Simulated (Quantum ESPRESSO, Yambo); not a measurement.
AlN (P6_3mc), treated twice.

The database entry behind the starting cell differs from later determinations by our own check (inner coordinate u about 0.002 short), so it need not match the best structure at ambient conditions.

```cif
data_structure
_symmetry_space_group_name_H-M 'P 1'
_symmetry_Int_Tables_number 1
_cell_length_a 3.1130
_cell_length_b 3.1130
_cell_length_c 4.9810
_cell_angle_alpha 90.000
_cell_angle_beta 90.000
_cell_angle_gamma 120.000
_cell_volume 41.80
loop_
_atom_site_label
_atom_site_type_symbol
_atom_site_fract_x
_atom_site_fract_y
_atom_site_fract_z
_atom_site_occupancy
Al1 Al 0.33333 0.66667 0.00000 1
Al2 Al 0.66667 0.33333 0.50000 1
N3 N 0.33333 0.66667 0.38000 1
N4 N 0.66667 0.33333 0.88000 1
```

The cell and positions come from the Crystallography Open Database and are kept as given unless a step says otherwise.

The first (Yambo, G0W0 on PBE, norm-conserving files, 3×3×4 mesh, 102 bands, screening to 129.3 eV, Godby-Needs plasmon pole) moved the gap on the mesh from 4.22 eV to 5.50 eV.

What gap does the second give (Yambo, evGW on PBE, norm-conserving files, 3×3×4 mesh, 102 bands, screening to 129.3 eV, Godby-Needs plasmon pole, carried to self-consistency)?

6.14 eV, that is +0.64 eV from the first. Updating W too weakens the screening and widens the gap further.

The 3×3×4 mesh is coarse for this cell, which bears on the long-range parts of exchange and screening.

Measured cost of this study's runs, whether or not they are used above (PBE, AlN, 4 atoms, cutoff 72 Ry), all on 4 MPI ranks of Arm Neoverse V1, shared host:

| program | run | k-mesh | bands | runs | wall time |
| --- | --- | --- | --- | --- | --- |
| Quantum ESPRESSO's pw.x | SCF | 6×6×4 | – | 1 | 6 s |
| Quantum ESPRESSO's pw.x | states at fixed density | 3×3×4 | 102 | 1 | 7.5 s |

Each time is that of one step. Some steps read the files of earlier runs, which need not all be listed here.

[Paths, hosts, dates, memory and timing lines, banners, echoed tables and standing remarks are left out of the program output.]

[Logs are printed without paths, hosts, clocks, repeated set-up lines and the standing remarks that a program may print on its own settings, such as how far it seeks lower states.]

[Runs of the session that timed out or met a known fault of the program may be left out.]

[Hosts, paths, dates, database ids (printed as entryN), source tags and the programs' standing remarks are cut or masked in the printed files.]

[This study's Quantum ESPRESSO runs used version 7.5.]
